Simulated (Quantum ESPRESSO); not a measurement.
**SrMn2As2: parallel and opposed starts**

Wanted: the moments of SrMn2As2 and the energy of each order that was tried.

Calculated with Quantum ESPRESSO 7.5; PBE; plane waves with GBRV 1.5 PBE potentials, no spin-orbit coupling.

The experiments to compare with:

For SrMn2As2, trigonal, corrugated honeycomb Mn layers (Sn-flux-grown single crystal, equal domain populations assumed, 5 K), “Collinear antiferromagnetism in trigonal SrMn2As2 revealed by single-crystal neutron diffraction” (2016, arxiv:1605.02004) gives, by single-crystal neutron diffraction: moment (ordered moment per Mn, in the ab plane) 3.6 ± 0.2 μB [depends on averaging over magnetic domains with moments taken along high-symmetry …].

Report form: the programs' logs are mostly left out.

## (1) Set-up

Symmetry: P-3m1, No. 164, trigonal system. Conventional cell: a = 4.076 Å, b = 4.076 Å, c = 7.351 Å, α = 90.00°, β = 90.00°, γ = 120.00°. Sr has 6 As at 3.14 Å nearest. Nearest to Mn lie 4 As at 2.43 to 2.48 Å. As has 4 Mn at 2.43 to 2.48 Å and 3 Sr at 3.14 Å nearest. Farther neighbours are not listed.

The cell comes from Materials Project 2023-11-01, a database of computed structures, and need not be the stable phase.

## (2) Start 1: ferro ++

The signs are those of the starting moments on the seeded atoms, the atoms that are given a moment.

The input, pw.in:

```
&CONTROL
  calculation = 'scf'
  prefix = 'pwscf'
  outdir = './tmp'
  pseudo_dir = './pseudo'
  disk_io = 'nowf'
/
&SYSTEM
  ibrav = 0
  celldm(1) = 8
  nat = 5
  ntyp = 3
  ecutwfc = 40
  ecutrho = 280
  nbnd = 38
  occupations = 'smearing'
  smearing = 'fd'
  degauss = 0.00367493
  nspin = 2
  starting_magnetization(1) = 0
  starting_magnetization(2) = 0.2333
  starting_magnetization(3) = 0
/
&ELECTRONS
  conv_thr = 1d-08
  electron_maxstep = 150
  mixing_beta = 0.3
/
ATOMIC_SPECIES
Sr     87.6200 sr_pbe_v1.uspp.F.UPF
Mn     54.9380 mn_pbe_v1.5.uspp.F.UPF
As     74.9216 as_pbe_v1.uspp.F.UPF
CELL_PARAMETERS alat
   0.9628886845732    0.0000000000000    0.0000000000000
  -0.4814443422984    0.8338860618582    0.0000000000000
   0.0000000000000    0.0000000000000    1.7365324055280
ATOMIC_POSITIONS crystal
Sr      0.0000000000    0.0000000000    0.0000000000
Mn      0.6666666700    0.3333333300    0.3876830000
Mn      0.3333333300    0.6666666700    0.6123170000
As      0.6666666700    0.3333333300    0.7179570000
As      0.3333333300    0.6666666700    0.2820430000
K_POINTS automatic
10 10 4 0 0 0
```

The run is started by

```bash
OMP_NUM_THREADS=1 mpirun -n 4 pw.x -nk 4 -in pw.in > pw.out
```

Wall time 49 s (4 MPI ranks of Intel Xeon Platinum 8559C (Emerald Rapids), shared host); peak memory 0.74 GiB.

Spin moment in the atom's sphere by atom:

| atom | spin moment in the atom's sphere (μB) |
| --- | --- |
| Sr1 | 0.01 |
| Mn2 | 2.78 |
| Mn3 | 2.78 |
| As4 | -0.09 |
| As5 | -0.09 |

Numbers from this step:

- smearing term TS: 0.03751 eV
- magnetization: 5.891 μB
- absolute magnetization: 6.498 μB
- final state: ferromagnetic

Spin density in the ac plane at fractional y = 0.333, with atoms of Mn and As within 0.2 Å of it.

Values in e/Å³, 24 rows by 14 columns, each cell a mean:
```
 0.0  0.0  0.0  0.0  0.0  0.0  0.0  0.0  0.0  0.0  0.0  0.0  0.0  0.0
 0.0  0.0  0.0  0.0  0.0  0.0  0.0  0.0  0.0  0.0  0.0  0.0  0.0  0.0
 0.0  0.0  0.0  0.0  0.0  0.0  0.0  0.0  0.0  0.0  0.0  0.0  0.0  0.0
 0.0  0.0  0.0  0.0  0.0  0.0  0.0  0.0  0.0  0.0  0.0  0.0  0.0  0.0
 0.0  0.0  0.0  0.0  0.0  0.0  0.0  0.0  0.0  0.0  0.0  0.0  0.0  0.0
 0.0  0.0  0.0  0.0  0.0  0.0  0.0  0.0  0.0  0.0  0.0  0.0  0.0  0.0
 0.0  0.0  0.0  0.0  0.0  0.0  0.0  0.0  0.0 -0.1  0.0  0.0  0.0  0.0
 0.0  0.0  0.0  0.0  0.0  0.0  0.0  0.0  0.0  0.0  0.0  0.0  0.0  0.0
 0.0  0.1  0.1  0.1  0.0  0.0  0.0  0.0  0.0  0.0  0.0  0.0  0.0  0.0
 0.0  0.1  0.1  0.1  0.0  0.0  0.0  0.0  0.0  0.0  0.0  0.0  0.0  0.0
 0.0  0.0  0.0  0.0  0.0  0.0  0.0  0.0  0.0  0.0  0.0  0.0  0.0  0.0
 0.0  0.0  0.0  0.0  0.0  0.0  0.0  0.0  0.1  0.2  0.1  0.0  0.0  0.0
 0.0  0.0  0.0  0.0  0.0  0.0  0.1  0.2  0.5  0.9  0.5  0.2  0.1  0.0
 0.0  0.0  0.0  0.0  0.0  0.0  0.2  0.6  1.9  3.2  1.8  0.6  0.2  0.0
 0.0  0.0  0.0  0.0  0.0  0.1  0.3  1.1  3.6  4.3  3.5  1.1  0.2  0.1
 0.0  0.0  0.0  0.0  0.0  0.1  0.2  0.6  1.9  3.2  1.9  0.6  0.2  0.1
 0.0  0.0  0.0  0.0  0.0  0.0  0.1  0.2  0.6  0.9  0.6  0.2  0.1  0.0
 0.0  0.0  0.0  0.0  0.0  0.0  0.0  0.1  0.2  0.2  0.2  0.1  0.0  0.0
 0.0  0.0  0.0  0.0  0.0  0.0  0.0  0.0  0.1  0.1  0.1  0.0  0.0  0.0
 0.0  0.0  0.0  0.0  0.0  0.0  0.0  0.0  0.0  0.0  0.0  0.0  0.0  0.0
 0.0  0.0  0.0  0.0  0.0  0.0  0.0  0.0  0.0  0.0  0.0  0.0  0.0  0.0
 0.0  0.0  0.0  0.0  0.0  0.0  0.0  0.0  0.0  0.0  0.0  0.0  0.0  0.0
 0.0  0.0  0.0  0.0  0.0  0.0  0.0  0.0  0.0  0.0  0.0  0.0  0.0  0.0
 0.0  0.0  0.0  0.0  0.0  0.0  0.0  0.0  0.0  0.0  0.0  0.0  0.0  0.0
```
Columns run along a (4.1 Å), rows up along c (7.4 Å). Atoms in or near the plane, at fractional coordinates: Mn at (0.67, 0.39), As at (0.67, 0.72).

Valence density in the ac plane at fractional y = 0.333, with atoms of Mn and As within 0.2 Å of it. It is the smooth field of the valence electrons, not physical close to the nuclei.

Ten steps, logarithmic in the rise over the least value, from '0' (0 e/Å³) to '9' (17 e/Å³), each cell a mean:
```
01110000000000
00100000000000
00000011111110
00000112222211
00000122323221
10001222121221
11011222363222
11111222131222
11111123222321
11111122332221
10001112222211
00000112232211
00000123565321
11011136999621
11111137999731
11111136999631
11111123666321
11111112222111
11111111111111
11111000000000
00100000000000
00100000000000
01110000000000
01110000000000
```
Columns run along a (4.1 Å), rows up along c (7.4 Å). Atoms in or near the plane, at fractional coordinates: Mn at (0.67, 0.39), As at (0.67, 0.72).

## (3) Run 2, typed as antiferro +−

Changes to pw.in since step 2:

```diff
@@ -11,6 +11,6 @@
   nat = 5
-  ntyp = 3
+  ntyp = 4
   ecutwfc = 40
   ecutrho = 280
-  nbnd = 38
+  nbnd = 34
   occupations = 'smearing'
@@ -21,3 +21,4 @@
   starting_magnetization(2) = 0.2333
-  starting_magnetization(3) = 0
+  starting_magnetization(3) = -0.2333
+  starting_magnetization(4) = 0
 /
@@ -30,3 +31,4 @@
 Sr     87.6200 sr_pbe_v1.uspp.F.UPF
-Mn     54.9380 mn_pbe_v1.5.uspp.F.UPF
+Mn1    54.9380 mn_pbe_v1.5.uspp.F.UPF
+Mn2    54.9380 mn_pbe_v1.5.uspp.F.UPF
 As     74.9216 as_pbe_v1.uspp.F.UPF
@@ -38,4 +40,4 @@
 Sr      0.0000000000    0.0000000000    0.0000000000
-Mn      0.6666666700    0.3333333300    0.3876830000
-Mn      0.3333333300    0.6666666700    0.6123170000
+Mn1     0.6666666700    0.3333333300    0.3876830000
+Mn2     0.3333333300    0.6666666700    0.6123170000
 As      0.6666666700    0.3333333300    0.7179570000
```

Elapsed: 50 s, on 4 MPI ranks; peak memory 0.71 GiB; 3.3 min of CPU time.

Spin moment in the atom's sphere by atom:

| atom | spin moment in the atom's sphere (μB) |
| --- | --- |
| Sr1 | 0.00 |
| Mn2 | 3.34 |
| Mn3 | -3.34 |
| As4 | 0.02 |
| As5 | -0.02 |

Numbers from this step:

```yaml
smearing_term_ts: 0.01779 eV
magnetization: 0 μB
absolute_magnetization: 7.734 μB
final_state: antiferromagnetic
```

Spin density in the ac plane at fractional y = 0.333, with atoms of Mn and As within 0.2 Å of it.

Values in e/Å³, 24 rows by 14 columns, each cell a mean:
```
 0.0  0.0  0.0  0.0  0.0  0.0  0.0  0.0  0.0  0.0  0.0  0.0  0.0  0.0
 0.0  0.0  0.0  0.0  0.0  0.0  0.0  0.0  0.0  0.0  0.0  0.0  0.0  0.0
 0.0  0.0  0.0  0.0  0.0  0.0  0.0  0.0  0.0  0.0  0.0  0.0  0.0  0.0
 0.0  0.0  0.0  0.0  0.0  0.0  0.0  0.0  0.0  0.0  0.0  0.0  0.0  0.0
 0.0  0.0  0.0  0.0  0.0  0.0  0.0  0.0  0.0  0.0  0.0  0.0  0.0  0.0
 0.0  0.0  0.0  0.0  0.0  0.0  0.0  0.0  0.0  0.0  0.0  0.0  0.0  0.0
 0.0  0.0  0.0  0.0  0.0  0.0  0.0  0.0  0.0  0.0  0.0  0.0  0.0  0.0
 0.0  0.0 -0.1  0.0  0.0  0.0  0.0  0.0  0.0  0.0  0.0  0.0  0.0  0.0
 0.0 -0.1 -0.1 -0.1  0.0  0.0  0.0  0.0  0.0  0.0  0.0  0.0  0.0  0.0
 0.0 -0.1 -0.1 -0.1  0.0  0.0  0.0  0.0  0.0  0.0  0.0  0.0  0.0  0.0
 0.0 -0.1 -0.1 -0.1  0.0  0.0  0.0  0.0  0.0  0.0  0.0  0.0  0.0  0.0
 0.0  0.0  0.0  0.0  0.0  0.0  0.0  0.1  0.1  0.1  0.1  0.1  0.0  0.0
 0.0  0.0  0.0  0.0  0.0  0.0  0.1  0.3  0.6  0.9  0.6  0.3  0.1  0.0
 0.0  0.0  0.0  0.0  0.0  0.1  0.2  0.8  2.4  3.7  2.3  0.7  0.2  0.1
 0.0  0.0  0.0  0.0  0.0  0.1  0.3  1.2  4.1  5.2  4.0  1.2  0.3  0.1
 0.0  0.0  0.0  0.0  0.0  0.1  0.2  0.8  2.5  3.5  2.5  0.8  0.2  0.1
 0.0  0.0  0.0  0.0  0.0  0.0  0.1  0.3  0.7  0.9  0.7  0.3  0.1  0.0
 0.0  0.0  0.0  0.0  0.0  0.0  0.0  0.1  0.2  0.2  0.2  0.1  0.0  0.0
 0.0  0.0  0.0  0.0  0.0  0.0  0.0  0.0  0.1  0.1  0.1  0.0  0.0  0.0
 0.0  0.0  0.0  0.0  0.0  0.0  0.0  0.0  0.0  0.0  0.0  0.0  0.0  0.0
 0.0  0.0  0.0  0.0  0.0  0.0  0.0  0.0  0.0  0.0  0.0  0.0  0.0  0.0
 0.0  0.0  0.0  0.0  0.0  0.0  0.0  0.0  0.0  0.0  0.0  0.0  0.0  0.0
 0.0  0.0  0.0  0.0  0.0  0.0  0.0  0.0  0.0  0.0  0.0  0.0  0.0  0.0
 0.0  0.0  0.0  0.0  0.0  0.0  0.0  0.0  0.0  0.0  0.0  0.0  0.0  0.0
```
Columns run along a (4.1 Å), rows up along c (7.4 Å). Atoms in or near the plane, at fractional coordinates: Mn at (0.67, 0.39), As at (0.67, 0.72).

Valence density in the ac plane at fractional y = 0.333, with atoms of Mn and As within 0.2 Å of it. It is the smooth field of the valence electrons, not physical close to the nuclei.

Ten steps, logarithmic in the rise over the least value, from '_' (0 e/Å³) to '@' (17 e/Å³), each cell a mean:
```
__......____________________
____..______________________
____________..............__
__________....::::::::::....
__________..::::--::--::::..
..______..::::::..::..::::::
....__....::::::--**--::::::
..........::::::..--..::::::
............::--::::::--::..
............::::------::::..
..______......::::::::::....
__________....::------::....
__________..::--++**++--::..
....__......::**@@@@@@**::..
............--##@@@@@@##--..
............--**@@@@@@**--..
............::--**##**--::..
................::--::......
............................
..........__________________
__......____________________
____..______________________
__......____________________
__......____________________
```
Columns run along a (4.1 Å), rows up along c (7.4 Å). Atoms in or near the plane, at fractional coordinates: Mn at (0.67, 0.39), As at (0.67, 0.72).

## (4) Run 3 (antiferro q=(0,0,1/2) +−−+)

The cell is doubled to 10 atoms to hold this order. The wavevector q is in fractions of the reciprocal vectors of the crystal's primitive cell, as the cells of these inputs are built from it; moments change sign between cells as cos(2π q·R).

The input, pw.in:

```
&CONTROL
  calculation = 'scf'
  prefix = 'pwscf'
  outdir = './tmp'
  pseudo_dir = './pseudo'
  disk_io = 'nowf'
/
&SYSTEM
  ibrav = 0
  celldm(1) = 8
  nat = 10
  ntyp = 4
  ecutwfc = 40
  ecutrho = 280
  nbnd = 64
  occupations = 'smearing'
  smearing = 'fd'
  degauss = 0.00367493
  nspin = 2
  starting_magnetization(1) = 0
  starting_magnetization(2) = 0.2333
  starting_magnetization(3) = -0.2333
  starting_magnetization(4) = 0
/
&ELECTRONS
  conv_thr = 2d-08
  electron_maxstep = 150
  mixing_beta = 0.3
/
ATOMIC_SPECIES
Sr     87.6200 sr_pbe_v1.uspp.F.UPF
Mn1    54.9380 mn_pbe_v1.5.uspp.F.UPF
Mn2    54.9380 mn_pbe_v1.5.uspp.F.UPF
As     74.9216 as_pbe_v1.uspp.F.UPF
CELL_PARAMETERS alat
   0.9628886845732    0.0000000000000    0.0000000000000
  -0.4814443422984    0.8338860618582    0.0000000000000
   0.0000000000000    0.0000000000000    3.4730648110561
ATOMIC_POSITIONS crystal
Sr      0.0000000000    0.0000000000    0.0000000000
Sr      0.0000000000    0.0000000000    0.5000000000
Mn1     0.6666666700    0.3333333300    0.1938415000
Mn2     0.6666666700    0.3333333300    0.6938415000
Mn2     0.3333333300    0.6666666700    0.3061585000
Mn1     0.3333333300    0.6666666700    0.8061585000
As      0.6666666700    0.3333333300    0.3589785000
As      0.6666666700    0.3333333300    0.8589785000
As      0.3333333300    0.6666666700    0.1410215000
As      0.3333333300    0.6666666700    0.6410215000
K_POINTS automatic
10 10 2 0 0 0
```

Elapsed: 2.6 min, on 4 MPI ranks; peak memory 1.3 GiB.

Spin moment in the atom's sphere by atom:

| atom | spin moment in the atom's sphere (μB) |
| --- | --- |
| Sr1 | 0.01 |
| Sr2 | -0.01 |
| Mn3 | 3.35 |
| Mn4 | -3.35 |
| Mn5 | -3.35 |
| Mn6 | 3.35 |
| As7 | 0.02 |
| As8 | -0.02 |
| As9 | -0.02 |
| As10 | 0.02 |

Read from the output:

| Property | Result |
| --- | --- |
| smearing term TS | 0.03524 eV |
| magnetization | 0 μB |
| absolute magnetization | 15.45 μB |
| final state | antiferromagnetic |

## (5) Run 4 (antiferro q=(0,1/2,0) +−+−)

This order needs a doubled cell of 10 atoms.

The input, pw.in:

```
&CONTROL
  calculation = 'scf'
  prefix = 'pwscf'
  outdir = './tmp'
  pseudo_dir = './pseudo'
  disk_io = 'nowf'
/
&SYSTEM
  ibrav = 0
  celldm(1) = 8
  nat = 10
  ntyp = 4
  ecutwfc = 40
  ecutrho = 280
  nbnd = 64
  occupations = 'smearing'
  smearing = 'fd'
  degauss = 0.00367493
  nspin = 2
  starting_magnetization(1) = 0
  starting_magnetization(2) = 0.2333
  starting_magnetization(3) = -0.2333
  starting_magnetization(4) = 0
/
&ELECTRONS
  conv_thr = 2d-08
  electron_maxstep = 150
  mixing_beta = 0.3
/
ATOMIC_SPECIES
Sr     87.6200 sr_pbe_v1.uspp.F.UPF
Mn1    54.9380 mn_pbe_v1.5.uspp.F.UPF
Mn2    54.9380 mn_pbe_v1.5.uspp.F.UPF
As     74.9216 as_pbe_v1.uspp.F.UPF
CELL_PARAMETERS alat
   0.9628886845732    0.0000000000000    0.0000000000000
  -0.9628886845968    1.6677721237164    0.0000000000000
   0.0000000000000    0.0000000000000    1.7365324055280
ATOMIC_POSITIONS crystal
Sr      0.0000000000    0.0000000000    0.0000000000
Sr      0.0000000000    0.5000000000    0.0000000000
Mn1     0.6666666700    0.1666666650    0.3876830000
Mn2     0.6666666700    0.6666666650    0.3876830000
Mn1     0.3333333300    0.3333333350    0.6123170000
Mn2     0.3333333300    0.8333333350    0.6123170000
As      0.6666666700    0.1666666650    0.7179570000
As      0.6666666700    0.6666666650    0.7179570000
As      0.3333333300    0.3333333350    0.2820430000
As      0.3333333300    0.8333333350    0.2820430000
K_POINTS automatic
10 5 4 0 0 0
```

Elapsed: 5.7 min, on 4 MPI ranks; peak memory 1.7 GiB; 23 min of CPU time.

This step gave:

```
smearing term TS       : 0.05498 eV
magnetization          : 0 μB
absolute magnetization : 15.19 μB
final state            : antiferromagnetic
largest moment         : 3.290 μB
```

## (6) Start 5: antiferro q=(0,1/2,0) +−−+

The cell is doubled to 10 atoms to hold this order.

Changes to pw.in since step 5:

```diff
@@ -43,4 +43,4 @@
 Mn2     0.6666666700    0.6666666650    0.3876830000
-Mn1     0.3333333300    0.3333333350    0.6123170000
-Mn2     0.3333333300    0.8333333350    0.6123170000
+Mn2     0.3333333300    0.3333333350    0.6123170000
+Mn1     0.3333333300    0.8333333350    0.6123170000
 As      0.6666666700    0.1666666650    0.7179570000
```

Elapsed: 4.8 min, on 4 MPI ranks; peak memory 1.7 GiB; 19 min of CPU time.

Read from the output:

```yaml
smearing_term_ts: 0.01727 eV
magnetization: 0 μB
absolute_magnetization: 15.54 μB
final_state: antiferromagnetic
largest_moment: 3.407 μB
```

## (7) Run 6, typed as no spin polarisation

The input, pw.in:

```
&CONTROL
  calculation = 'scf'
  prefix = 'pwscf'
  outdir = './tmp'
  pseudo_dir = './pseudo'
  disk_io = 'nowf'
/
&SYSTEM
  ibrav = 0
  celldm(1) = 8
  nat = 5
  ntyp = 3
  ecutwfc = 40
  ecutrho = 280
  nbnd = 34
  occupations = 'smearing'
  smearing = 'fd'
  degauss = 0.00367493
/
&ELECTRONS
  conv_thr = 1d-08
  electron_maxstep = 150
  mixing_beta = 0.3
/
ATOMIC_SPECIES
Sr     87.6200 sr_pbe_v1.uspp.F.UPF
Mn     54.9380 mn_pbe_v1.5.uspp.F.UPF
As     74.9216 as_pbe_v1.uspp.F.UPF
CELL_PARAMETERS alat
   0.9628886845732    0.0000000000000    0.0000000000000
  -0.4814443422984    0.8338860618582    0.0000000000000
   0.0000000000000    0.0000000000000    1.7365324055280
ATOMIC_POSITIONS crystal
Sr      0.0000000000    0.0000000000    0.0000000000
Mn      0.6666666700    0.3333333300    0.3876830000
Mn      0.3333333300    0.6666666700    0.6123170000
As      0.6666666700    0.3333333300    0.7179570000
As      0.3333333300    0.6666666700    0.2820430000
K_POINTS automatic
10 10 4 0 0 0
```

Wall time 23 s (4 MPI ranks); peak memory 0.57 GiB; 93 s of CPU time.

Numbers from this step:

| Quantity | Value |
| --- | --- |
| smearing term TS | 0.07990 eV |
| final state | non-magnetic (no spin polarisation) |

## (8) Energies of the orders

An order is kept where moments of 0.15 μB or more survive with the typed signs; meshes match where a doubled cell samples the same k points as the first cell.

Orders:

| start | final state | typed order kept | energy over the lowest (meV a seeded atom) | largest site moment (μB) | net moment (μB a cell of the first run) | mesh matched | CPU time (s) |
| --- | --- | --- | --- | --- | --- | --- | --- |
| ferro ++ | ferromagnetic | yes | 277.9 | 2.784 | 5.891 | yes | 193.2 |
| antiferro +- | antiferromagnetic | yes | 0 | 3.345 | 0 | yes | 199.5 |
| antiferro q=(0,0,1/2) +--+ | antiferromagnetic | yes | 9.543 | 3.35 | 0 | yes | 613.8 |
| antiferro q=(0,1/2,0) +-+- | antiferromagnetic | yes | 183.7 | 3.29 | 0 | yes | 1355 |
| antiferro q=(0,1/2,0) +--+ | antiferromagnetic | yes | 75.51 | 3.407 | 0 | yes | 1160 |
| no spin polarisation | non-magnetic | - | 863.4 | 0 | 0 | yes | 92.64 |

## (9) Results

- lowest state found: antiferromagnetic (from antiferro +-)
- largest site moment: 3.34 μB
- next state with moments: antiferromagnetic, 9.54 meV a seeded atom higher
- state without moments: 863 meV a seeded atom higher

What this shows: Only these 6 starts were compared; other wavevectors, canted and longer-period orders were not. A computed site moment is spin alone and hangs on the region that is counted: the program's spheres do not touch and miss the tail of the moment. Measured moments hold any orbital part as well, and belong to the order of the sample, which need not be the order of this run.

Calculation against experiment:

| quantity | measured | in the sphere |
| --- | --- | --- |
| moment (Mn) (μB) | 3.6 | 3.34 (-7.1 %) |

Measured values from arxiv:1605.02004 (2016).

**Verdict.** The moment is off by -7.1 %. No cell relaxation is part of this session.

[Logs and program files are shortened in this print: banners, set-up blocks, solver, clock and traceback lines can be left out without a mark of their own.]

[Logs are printed without paths, hosts, clocks, repeated set-up lines and the standing remarks that a program may print on its own settings, such as how far it seeks lower states.]

[Hosts, paths, dates, database ids (printed as entryN), source tags and the programs' standing remarks are cut or masked in the printed files.]

[Where a cell is said to come from a database of computed structures, the database is the Materials Project.]
